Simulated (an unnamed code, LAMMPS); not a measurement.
# Aqueous Cd2+ and Br-, 1.2 mol of salt per kg of water at 360 K (144 atoms): cheaper and dearer calculations compared

Aim: see how far forces, energy, pressure and gap of aqueous Cd2+ and Br-, 1.2 mol of salt per kg of water at 360 K (144 atoms) move when the settings change, and what each change costs.

Method: Kohn-Sham DFT, PBE+D4, PAW (set soft_2), plane waves, in the unnamed code.

## (1) Starting point

The cell holds 144 atoms: 47 O, 94 H, 1 Cd and 2 Br. Cell: a = 11.361 Å, b = 11.361 Å, c = 11.361 Å, α = 90.0°, β = 90.0°, γ = 90.0°. 47 H2O, 1 Cd2+, 2 Br- placed at random, at 1.27 g/cm³; overlaps pushed apart, then 10 ps at 420 K with divalent ions of Li, Roberts, Chakravorty and Merz (J. Chem. Theory Comput. 9, 2733 (2013)); Joung-Cheatham ions (J. Phys. Chem. B 112, 9020 (2008)); SPC/E water (Berendsen, Grigera and Straatsma, J. Phys. Chem. 91, 6269 (1987)). Snapshot after 20 ps at 360 K and fixed volume.

What the set-up can't give: The network of contacts between molecules at the start is that of the classical potential that made the cell, and needn't be the one that DFT or experiment would give. The density was typed from a rule of thumb and may lie off the real one at this temperature. The Brillouin zone is sampled at Γ only, in a cell whose shortest periodic width is 11 Å.

## (2) How the cell was made

A classical potential supplies the starting structure, since it reaches far longer times than DFT.

This step: classical MD, divalent ions of Li, Roberts, Chakravorty and Merz (J. Chem. Theory Comput. 9, 2733 (2013)); Joung-Cheatham ions (J. Phys. Chem. B 112, 9020 (2008)); SPC/E water (Berendsen, Grigera and Straatsma, J. Phys. Chem. 91, 6269 (1987)) (LAMMPS 22 Jul 2025 - Update 4).

Contents of in.lmp:

```
# aqueous Cd2+ and Br-, 1.2 mol of salt per kg of water
units real
atom_style full
boundary p p p
bond_style harmonic
angle_style harmonic
dihedral_style opls
improper_style harmonic
special_bonds lj 0 0 0.5 coul 0 0 0.75
read_data data.lmp
neigh_modify delay 0 every 1 check yes one 4000
comm_modify cutoff 12.0
timestep 0.5
thermo_style custom step time temp pe press density
thermo_modify norm yes
# push overlapping molecules apart
pair_style soft 2.6
pair_coeff * * 0.0
variable a equal ramp(1,60)
fix ad all adapt 1 pair soft a * * v_a
velocity all create 420 814442 mom yes dist gaussian
fix lim all nve/limit 0.03
fix lan all langevin 420 420 50 814443 zero yes
thermo 1000
run 3000 post no
unfix ad
pair_style lj/cut/coul/long 9.0
pair_modify mix arithmetic tail yes
pair_coeff 1 1 0.1553 3.1660   # O
pair_coeff 2 2 0.0000 1.0000   # H
pair_coeff 3 3 0.0177 2.5159   # Cd
pair_coeff 4 4 0.0270 4.9017   # Br
kspace_style pppm 1.0e-4
thermo 100
# [... 17 lines left out ...]
compute msd all msd com yes
thermo 5000
fix md all nvt temp 360 360 100
run 20000 post no
print "== T360: mean square displacement over the hold $(c_msd[4]:%.2f) A^2"
unfix md
uncompute msd
write_dump all custom T360.dump id type xs ys zs modify sort id
```

On the command line:

```sh
> lmp -in in.lmp -log none -nocite
```

Numbers of over 12 decimals in the logs are rounded to 6 here.

The log of the run:

```text
LAMMPS (22 Jul 2025 - Update 4)
Reading data file ...
  orthogonal box = (0 0 0) to (11.36121 11.36121 11.36121)
  144 atoms
  orthogonal box = (0 0 0) to (11.36121 11.36121 11.36121)
  94 bonds
  47 angles
   Step          Time           Temp          PotEng         Press         Density
         0   0              420            0.19809017     9460.3802      1.2670013
      1000   500            381.09449      0.92815533     21517.29       1.2670013
      2000   1000           388.99266      0.98148968     57906.603      1.2670013
      3000   1500           384.71752      0.73044147     49797.317      1.2670013
PPPM initialization ...
  G vector (1/distance) = 0.31183122
  grid = 8 8 8
  estimated relative force accuracy = 4.4105276e-05
   Step          Time           Temp          PotEng         Press         Density
      3000   1500           384.71752      2.487198       114622.22      1.2670013
      3100   1550           384.71752     -7.8621521     -5440.5395      1.2670013
      3200   1600           384.71752     -8.3657871     -1091.168       1.2670013
      3243   1621.5         384.71752     -8.418185      -616.07506      1.2670013
Minimization stats:
  Stopping criterion = energy tolerance
  Energy initial, next-to-last, final =
      2.48719800723659  -8.41810965015038  -8.41818501938029
  Force two-norm initial, final = 1312.4522 5.882178
  Iterations, force evaluations = 243 468
   Step          Time           Temp          PotEng         Press         Density
         0   0              420           -8.418185      -147.27407      1.2670013
      1000   500            420.78909     -6.9539771     -4136.3643      1.2670013
      2000   1000           378.75572     -7.0568214      192.052        1.2670013
   Step          Time           Temp          PotEng         Press         Density
      2000   1000           564.18821     -7.6405546      3640.5848      1.2670013
[... 5 lines left out ...]
   Step          Time           Temp          PotEng         Press         Density
[... 4 lines left out ...]
   Step          Time           Temp          PotEng         Press         Density
[... 2 lines left out ...]
     25000   24000          302.71508     -7.4332361      1344.5495      1.2670013
     30000   29000          378.01006     -7.332069       564.689        1.2670013
     35000   34000          368.22278     -7.6446764      913.14313      1.2670013
     37000   36000          415.22876     -7.3815716     -649.81692      1.2670013
== T360: mean square displacement over the hold 45.51 A^2
```

The input also reads data.lmp (atoms, bonds and types; not printed here).

## (3) Plane-wave single point

The first run fixes the reference, at a cutoff of 420 eV.

Contents of input.yaml:

```yaml
crystal:
  lattice:
    - [11.36121, 0.0, 0.0]
    - [0.0, 11.36121, 0.0]
    - [0.0, 0.0, 11.36121]
  atoms:
    - { symbol: O, position: [0.22649, 0.82302, 0.98825] }
    - { symbol: H, position: [0.21688, 0.76512, 0.92265] }
    - { symbol: H, position: [0.29609, 0.80056, 0.03723] }
    - { symbol: O, position: [0.7413, 0.87643, 0.7769] }
    - { symbol: H, position: [0.75434, 0.8771, 0.68986] }
    - { symbol: H, position: [0.70781, 0.79866, 0.80095] }
    - { symbol: O, position: [0.31272, 0.03047, 0.87853] }
    - { symbol: H, position: [0.25875, 0.96253, 0.89335] }
    - { symbol: H, position: [0.39441, 0.00064, 0.865] }
    - { symbol: O, position: [0.12421, 0.62153, 0.11829] }
    - { symbol: H, position: [0.10862, 0.61327, 0.20452] }
    - { symbol: H, position: [0.2109, 0.61748, 0.10363] }
    - { symbol: O, position: [0.77271, 0.2096, 0.74193] }
    - { symbol: H, position: [0.75795, 0.15646, 0.81053] }
    - { symbol: H, position: [0.76959, 0.16285, 0.66741] }
    - { symbol: O, position: [0.12895, 0.88824, 0.67444] }
    - { symbol: H, position: [0.08945, 0.84451, 0.60905] }
    - { symbol: H, position: [0.10672, 0.97331, 0.67047] }
    - { symbol: O, position: [0.06421, 0.44232, 0.98575] }
    - { symbol: H, position: [0.0986, 0.49916, 0.04349] }
    - { symbol: H, position: [0.04449, 0.36704, 0.02688] }
    - { symbol: O, position: [0.12981, 0.04452, 0.27213] }
    - { symbol: H, position: [0.10942, 0.07799, 0.35094] }
    - { symbol: H, position: [0.07078, 0.98303, 0.2502] }
    - { symbol: O, position: [0.94498, 0.30262, 0.42538] }
    - { symbol: H, position: [0.02049, 0.34752, 0.42002] }
    - { symbol: H, position: [0.96111, 0.22163, 0.45586] }
    - { symbol: O, position: [0.15618, 0.70138, 0.8038] }
    - { symbol: H, position: [0.07896, 0.66748, 0.77859] }
    - { symbol: H, position: [0.17292, 0.77411, 0.75714] }
    - { symbol: O, position: [0.82498, 0.96298, 0.97672] }
    - { symbol: H, position: [0.82421, 0.91213, 0.90488] }
    [... 106 atom lines left out ...]
    - { symbol: O, position: [0.75919, 0.82722, 0.51795] }
    - { symbol: H, position: [0.70748, 0.76361, 0.54999] }
    - { symbol: H, position: [0.7472, 0.83377, 0.431] }
    - { symbol: Cd, position: [0.32766, 0.36725, 0.617] }
    - { symbol: Br, position: [0.2208, 0.3623, 0.42089] }
    - { symbol: Br, position: [0.6723, 0.52353, 0.88479] }
kpoints:
  mp_grid: { grid: [1, 1, 1] }
hamiltonian:
  xc: pbe
  dispersion: d4
scf:
  occupations: { method: fixed }
output:
  forces: true
  stress: true
  populations: intrinsic
  dos:
    method: { smearing: { sigma: 0.15 } }
    de: 0.1
    projected: { site_lists: { Br: [Br], Cd: [Cd], H: [H], O: [O] } }
  eigenvalues: true
  write_density: true
  write_potential: true
  volumetric_format: npy
```

On the command line:

```sh
> dft run input.yaml --threads 4 --pin off --max-ram 8192MiB --backend cpu --events-out ev --progress --plain --runs-dir out
```

The log of the run:

```text
Engine: dft, aarch64-unknown-linux-gnu
Pseudopotentials: kind: paw
Pseudopotential: O, paw, valence charge 6, recommended cutoff 420 eV (normal), O.paw
Pseudopotential: H, paw, valence charge 1, recommended cutoff 420 eV (normal), H.paw
Pseudopotential: Cd, paw, valence charge 20, recommended cutoff 420 eV (normal), Cd.paw
Pseudopotential: Br, paw, valence charge 7, recommended cutoff 420 eV (normal), Br.paw
Functional definition: PBE
  parameter kappa = 0.804
  parameter beta = 0.066725
  exchange = pbe_x(kappa = kappa, mu = beta*pi^2/3)
  correlation = pbe_c(beta = beta)
Crystal: 144 atoms, lattice volume = 1466.472 Å³
Basis set: ecut = 420 eV, 28545 PW (Γ), exchange–correlation on 160×160×160 points (8 copies of the dense FFT grid, shifted against one another)
Bands: 349, of which v1, the nominal top of the filled ones, is band 205 counted from 1 (204 counted from 0)
Symmetry: 1 space group operations
Space group: P1 (ITA 1), of the structure as read, at distance tolerance 1.1e-4 Å
k-points: 1
Non-local potential: O, projectors of the file, l = 0: 2, l = 1: 2, l = 2: 1
Non-local potential: H, projectors of the file, l = 0: 2, l = 1: 1
Non-local potential: Cd, projectors of the file, l = 0: 3, l = 1: 2, l = 2: 2, l = 3: 1
Non-local potential: Br, projectors of the file, l = 0: 2, l = 1: 2, l = 2: 2
PAW form: soft (Blöchl's): semilocal exchange-correlation on the pseudo side does not see the compensation charge
PAW one-centre angular grid: O, 110 points (default); XC on 64 Gauss nodes
PAW one-centre angular grid: H, 110 points (default); XC on 64 Gauss nodes
PAW one-centre angular grid: Cd, 590 points (default); XC on 64 Gauss nodes
PAW one-centre angular grid: Br, 110 points (default); XC on 64 Gauss nodes
Initial density: superposition of atomic densities (neutral atoms: chi_scale 0, normalization atom), corrected by the library's trained network
Initial wavefunctions: pseudopotential atomic-orbital guess
Functional: x = pbe(κ = 0.804, μ = 0.219515), c = pbe(β = 0.066725)
SCF iter   1: F=—  HF=-42004.831726 eV  |F-HF|=—  |Δ(HF+E_count)|=         —  Δρ=2.92e-3  dr2=1.95e-1  ethr=1.77e-3  ⟨swp⟩=5.0  Hψ=1231  notcnv=0  defer=139
preconditioner: auto → Resta (q_TF=auto, 2.206 Å⁻¹)  ε∞=2.3  [insulator: Δε(μ)=3.780 eV  Ē_g=17.377 eV  n_scr=250 (ndim 8)  ℏωp=19.4 eV  f_vac=0.243  ε∞_Penn≈2.3]
SCF iter   2: F=—  HF=-42004.749228 eV  |F-HF|=—  |Δ(HF+E_count)|=   8.25e-2  Δρ=1.48e-3  dr2=4.37e-2  ethr=4.75e-5  ⟨swp⟩=2.0  Hψ=512  notcnv=0  defer=142
SCF iter   3: F=—  HF=-42004.719949 eV  |F-HF|=—  |Δ(HF+E_count)|=   2.93e-2  Δρ=6.95e-4  dr2=1.15e-2  ethr=1.07e-5  ⟨swp⟩=3.0  Hψ=415  notcnv=0  defer=142
SCF iter   4: F=—  HF=-42004.716083 eV  |F-HF|=—  |Δ(HF+E_count)|=   3.87e-3  Δρ=2.20e-4  dr2=8.64e-4  ethr=2.80e-6  ⟨swp⟩=3.0  Hψ=373  notcnv=0  defer=142
SCF iter   5: F=—  HF=-42004.716070 eV  |F-HF|=—  |Δ(HF+E_count)|=   1.29e-5  Δρ=1.14e-4  dr2=1.53e-4  ethr=2.11e-7  ⟨swp⟩=2.0  Hψ=374  notcnv=0  defer=142
SCF iter   6: F=—  HF=-42004.716001 eV  |F-HF|=—  |Δ(HF+E_count)|=   6.91e-5  Δρ=3.46e-5  dr2=1.37e-5  ethr=3.73e-8  ⟨swp⟩=2.0  Hψ=407  notcnv=0  defer=142
SCF iter   7: F=—  HF=-42004.714221 eV  |F-HF|=—  |Δ(HF+E_count)|=   1.78e-3  Δρ=9.62e-6  dr2=1.29e-6  ethr=3.34e-9  ⟨swp⟩=2.0  Hψ=522  notcnv=0  defer=137
SCF iter   8: F=—  HF=-42004.714222 eV  |F-HF|=—  |Δ(HF+E_count)|=   6.38e-7  Δρ=3.77e-6  dr2=1.67e-7  ethr=3.16e-10  ⟨swp⟩=3.0  Hψ=420  notcnv=0  defer=137
SCF iter   9: F=-42004.714222 eV  HF=-42004.714222 eV  |F-HF|=2.91e-9  |Δ(HF+E_count)|=   5.80e-8  Δρ=1.39e-6  dr2=2.32e-8  ethr=2.44e-11  ⟨swp⟩=23.0  Hψ=3502  notcnv=0
SCF 1 converged in 9 iterations: F = -42004.714222 eV  dr2 = 2.32e-8
  greatest PAW one-centre occupation: 1.000 electrons in one spin orbital (limit 2), on the Cd atom at site 141 (counted from 0), in its partial waves of l = 1
WARN: The input density's exchange-correlation potential varies sharply where the density is thin. Do not read a vacuum level from v_tot or v_xc, or from such a field of the output density. On a cell that repeats whose density bears no net charge and no dipole along the vacuum's axis use v_es (v_loc + v_h of the components); [...]
SCF converged after 9 iterations
Free energy (F): -42004.714222 eV
Harris-Foulkes:  -42004.714222 eV  (|F-HF|=2.91e-9)
Internal energy: -42004.714222 eV  (E = F + TS)
E sigma→0 (E₀):  -42004.714222 eV
Fermi energy:    -1.557519 eV
--- Per-component energies (eV) ---
  E_band       = -4193.042619
  E_kinetic    = 10256.284910
  E_local      = -36548.809655  (includes V_loc(G=0)·N_el)
  E_nonlocal   = 2595.468013
  E_hartree    = 13857.273590
  E_xc         = -4967.383472
  E_vxc        = -5874.853454  (∫ρ·V_xc dr)
  E_paw        = -16082.916220  (= ΣΔE_a)
  E_vpaw       = -2335.681889  (= ΣTr[D̂ρ^β])
  E_aug_tail   = 0.007950  (compensation charges beyond the density's cutoff)
  E_ewald      = -11109.735599
  E_disp       = -4.903738  (pairwise vdW)
  E_smearing   = -0.000000  (= −TS)
  E_closure    = -0.000000  (closes the sum)
  Σ components = -42004.714222   (vs F -42004.714222, Δ=0.00e0)
--- Forces (eV/Å), atoms counted from 1 ---
  atom   1  O      0.84888235     0.03404255     0.36459887
  atom   2  H     -0.35264406     0.01167287     0.56974218
  atom   3  H     -0.75536689     0.31156038    -0.80903673
  atom   4  O     -0.18223602    -0.93741736    -0.33120641
  atom   5  H     -0.24215466    -0.18923512     0.78429765
  atom   6  H      0.40509887     0.90019795    -0.75820380
  atom   7  O      0.06842139    -0.23979452    -0.33391374
  atom   8  H      1.27573204     0.23941161     0.08044280
  atom   9  H     -0.86572624     0.13480308     0.52775678
  atom  10  O      0.86983155    -0.12504154     0.13888517
  atom  11  H      0.13116038     0.02405141    -0.29129623
  atom  12  H     -0.70331612     0.08323218     0.30179528
  atom  13  O      0.25003643    -0.54773412     0.53973952
  atom  14  H      0.27597990     0.79681208    -1.26872552
[...]
atom 143  Br    -0.69033462    -0.01448009    -1.19749075
  atom 144  Br    -0.06453608     0.06457434     0.20504189
  max |Σ_I F_I| component: 4.58e-5 eV/Å
--- Stress (GPa, compression-positive) ---
       -2.946942       0.429698      -0.137358
        0.429698      -1.861560      -0.078593
       -0.137358      -0.078593      -1.468133
  P = ⅓ Tr σ = -2.0922 GPa (-20.922 kbar)
--- Band table (eV) ---
  k-point 0: bands = ["-100.6004", "-61.7647", "-61.7142", "-61.6951", [... 333 levels ...], "11.2225", "11.2332", "11.2872", "11.3229", "11.3688", "11.4213", "11.5299", "11.5444", "11.5635", "11.6372", "11.6478", "11.6969"]
--- intrinsic populations: 144 sites ---
  site symbol       q [e]
     0      O      6.7789
     1      H      0.6332
     2      H      0.6208
[...]
143     Br      7.5624
  spilling = -0.000000 (of n_electrons = 410.000000)
```

It took 23 s on 4 threads of Arm Neoverse V2, shared host; peak memory 1.8 GiB; 87 s of CPU time.

The program notes that the exchange-correlation potential is rough where the density is thin.

Read from the output:

* free energy: -42004.7142 eV
* free energy per atom: -291.6994 eV/atom
* SCF cycles: 9
* pressure: -2.092 GPa
* r.m.s. force component: 0.6134 eV/Å
* longest force: 3.055 eV/Å
* Fermi energy: -1.558 eV
* gap (highest filled to lowest empty level): 3.675 eV

The r.m.s. force component of 0.61 eV/Å and the pressure of -2.1 GPa set the scale for the differences below.

## (4) Own harder PAW set (930 eV)

The potentials are swapped, which tests an error that a higher cutoff doesn't remove. The valence count goes from 410 to 430 electrons, so the frozen core changes too. Besides, the cutoff goes from 420 to 930 eV.

This step: Kohn-Sham DFT, PBE+D4, PAW (dft set), plane waves (unnamed code).

input.yaml, the sections that differ from step 3:

```yaml
hamiltonian:
  xc: pbe
  dispersion: d4
  pseudopotentials: { kind: paw, source: dft }
output:
  forces: true
  stress: true
  populations: true
  dos:
    method: { smearing: { sigma: 0.08 } }
    de: 0.1
    projected: { site_lists: { Br: [Br], Cd: [Cd], H: [H], O: [O] } }
  eigenvalues: true
# crystal, kpoints, scf: as in step 3
```

The log of the run:

```text
[...]
Crystal: 144 atoms, lattice volume = 1466.472 Å³
Basis set: ecut = 930 eV, 94533 PW (Γ), exchange–correlation on 256×256×256 points (8 copies of the dense FFT grid, shifted against one another)
Bands: 359, of which v1, the nominal top of the filled ones, is band 215 counted from 1 (214 counted from 0)
Symmetry: 1 space group operations
[...]
k-points: 1
[...]
SCF iter   1: F=—  HF=-48765.646600 eV  |F-HF|=—  |Δ(HF+E_count)|=         —  Δρ=1.17e-1  dr2=1.74e2  ethr=3.10e-3  ⟨swp⟩=4.0  Hψ=1287  notcnv=0  defer=142
[...]
SCF iter  10: F=—  HF=-48714.288423 eV  |F-HF|=—  |Δ(HF+E_count)|=   1.07e-6  Δρ=7.13e-6  dr2=6.10e-7  ethr=1.88e-9  ⟨swp⟩=2.0  Hψ=437  notcnv=0  defer=142
SCF iter  11: F=-48714.288424 eV  HF=-48714.288424 eV  |F-HF|=3.34e-8  |Δ(HF+E_count)|=   5.91e-7  Δρ=2.84e-6  dr2=9.80e-8  ethr=2.33e-11  ⟨swp⟩=17.0  Hψ=2869  notcnv=0
SCF 1 converged in 11 iterations: F = -48714.288424 eV  dr2 = 9.80e-8
[...]
SCF converged after 11 iterations
Free energy (F): -48714.288424 eV
[...]
Internal energy: -48714.288424 eV  (E = F + TS)
E sigma→0 (E₀):  -48714.288424 eV
Fermi energy:    -1.473525 eV
[...]
Σ components = -48714.288424   (vs F -48714.288424, Δ=0.00e0)
--- Forces (eV/Å), atoms counted from 1 ---
  atom   1  O      0.86578051     0.01397269     0.36356272
  atom   2  H     -0.35210702     0.02323173     0.58213070
  atom   3  H     -0.77313723     0.31834707    -0.82061513
  atom   4  O     -0.18843167    -0.95871830    -0.34666728
[...]
atom 144  Br    -0.06369379     0.06377359     0.20553226
  max |Σ_I F_I| component: 1.38e-4 eV/Å
--- Stress (GPa, compression-positive) ---
       -3.017027       0.429093      -0.145327
        0.429093      -1.924788      -0.081416
       -0.145327      -0.081416      -1.526857
  P = ⅓ Tr σ = -2.1562 GPa (-21.562 kbar)
--- Band table (eV) ---
[...]
--- Löwdin populations: 144 sites ---
  site symbol       q [e]
     0      O      6.7022
     1      H      0.6257
     2      H      0.6113
[...]
143     Br     17.5646
  spilling = 0.010187 (of n_electrons = 430.000000)
```

Run time: 71 s. Hardware: 4 threads; peak memory 5.7 GiB; 4.6 min of CPU time.

Keys that differ from the reference: hamiltonian.pseudopotentials.kind = "paw" and hamiltonian.pseudopotentials.source = "dft".

Forces differ from the reference by 13 meV/Å r.m.s., 2.1 % of their size; the pressure by -0.064 GPa and the gap by +0.0072 eV. It took 71 s and 11 cycles; the reference's time can't be set against it, since the two runs asked for unlike analyses.

(Part 1 of 3 ends here.)

[Logs are printed without paths, hosts, clocks, repeated set-up lines and the standing remarks that a program may print on its own settings, such as how far it seeks lower states.]

[Hosts, paths, dates, database ids (printed as entryN), source tags and the programs' standing remarks are cut or masked in the printed files.]
